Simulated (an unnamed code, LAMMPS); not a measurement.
# Settings and their price: liquid CsBr at 1100 K (100 atoms)

Density of this cell: 3.16 g/cm³. The cell holds 100 atoms: 50 Cs and 50 Br. Its edges and angles: a = 17.749 Å, b = 17.749 Å, c = 17.749 Å, α = 90.0°, β = 90.0°, γ = 90.0°. 100 atoms (50 Cs, 50 Br) placed at random at 3.16 g/cm³, melted at 1800 K for 10 ps at fixed volume with the Lennard-Jones and Coulomb ion parameters for SPC/E (Joung and Cheatham, J. Phys. Chem. B 112, 9020 (2008)), full charges. Snapshot at the end of a hold of 20 ps at 1100 K and fixed volume.

Geometry: as built.

Reference run: Kohn-Sham DFT, PBE, PAW (set soft_2), plane waves (unnamed code), cutoff 420 eV, Γ point, fermi-dirac smearing of 0.05 eV.

| Quantity | Value |
| --- | --- |
| r.m.s. force component | 0.474 eV/Å |
| pressure | 1.609 GPa |
| gap (highest filled to lowest empty level) | 2.929 eV |
| SCF cycles | 7 |
| time | 59 s on 8 threads of Arm Neoverse V2, shared host |

Q: Estimate how much each variant changes the results, and its time and memory.
- functional BLYP
- cutoff 600 eV
- cutoff 250 eV
- functional PBEsol
- scf.convergence.dr2_threshold = 1e-11 and scf.mixing.preconditioner = "ldos"

Differences are against the plane-wave reference (Kohn-Sham DFT, PBE, PAW (set soft_2), plane waves), whose r.m.s. force component is 0.474 eV/Å. Energies are set beside the reference only for runs with its functional, potentials and electron count. The program adds a Pulay correction for the finite basis to its stress, so pressure follows the cutoff otherwise than in a code without one. Times are for 8 threads of Arm Neoverse V2, shared host. The reference's time includes grids, which some other runs skip.

```
                                                                         run  Δ force, r.m.s. (meV/Å)  share of r.m.s. force (%)  Δ energy (meV/atom)  Δ pressure (GPa)  Δ gap (eV)  cycles  time  host memory (GiB)
                                                                   reference                        -                          -                    -                 -           -       7  59 s                6.8
                                                             functional BLYP                     63.8                       13.5                    -             0.776     -0.0252       8  56 s                6.8
                                                               cutoff 600 eV                    0.029                     0.0061               -0.436           -2.0e-4           0       7  90 s                 11
                                                               cutoff 250 eV                     1.88                      0.398                  108            0.0017      0.0139       8  32 s                3.5
                                                           functional PBEsol                     64.6                       13.6                    -            -0.748      0.0224       8  56 s                6.8
scf.convergence.dr2_threshold = 1e-11 and scf.mixing.preconditioner = "ldos"                     0.01                     0.0022                    0                 0           0      12  71 s                6.9
```

Among the changes of functional, dispersion, potentials or spin set against this reference, functional PBEsol moves the forces most, by 65 meV/Å r.m.s. (14 %). Among numerical settings the force difference runs from 0.01 meV/Å (scf.convergence.dr2_threshold = 1e-11 and scf.mixing.preconditioner = "ldos") to 1.9 meV/Å (cutoff 250 eV). 

[Logs are printed without paths, hosts, clocks, repeated set-up lines and the standing remarks that a program may print on its own settings, such as how far it seeks lower states.]

[Hosts, paths, dates, database ids (printed as entryN), source tags and the programs' standing remarks are cut or masked in the printed files.]
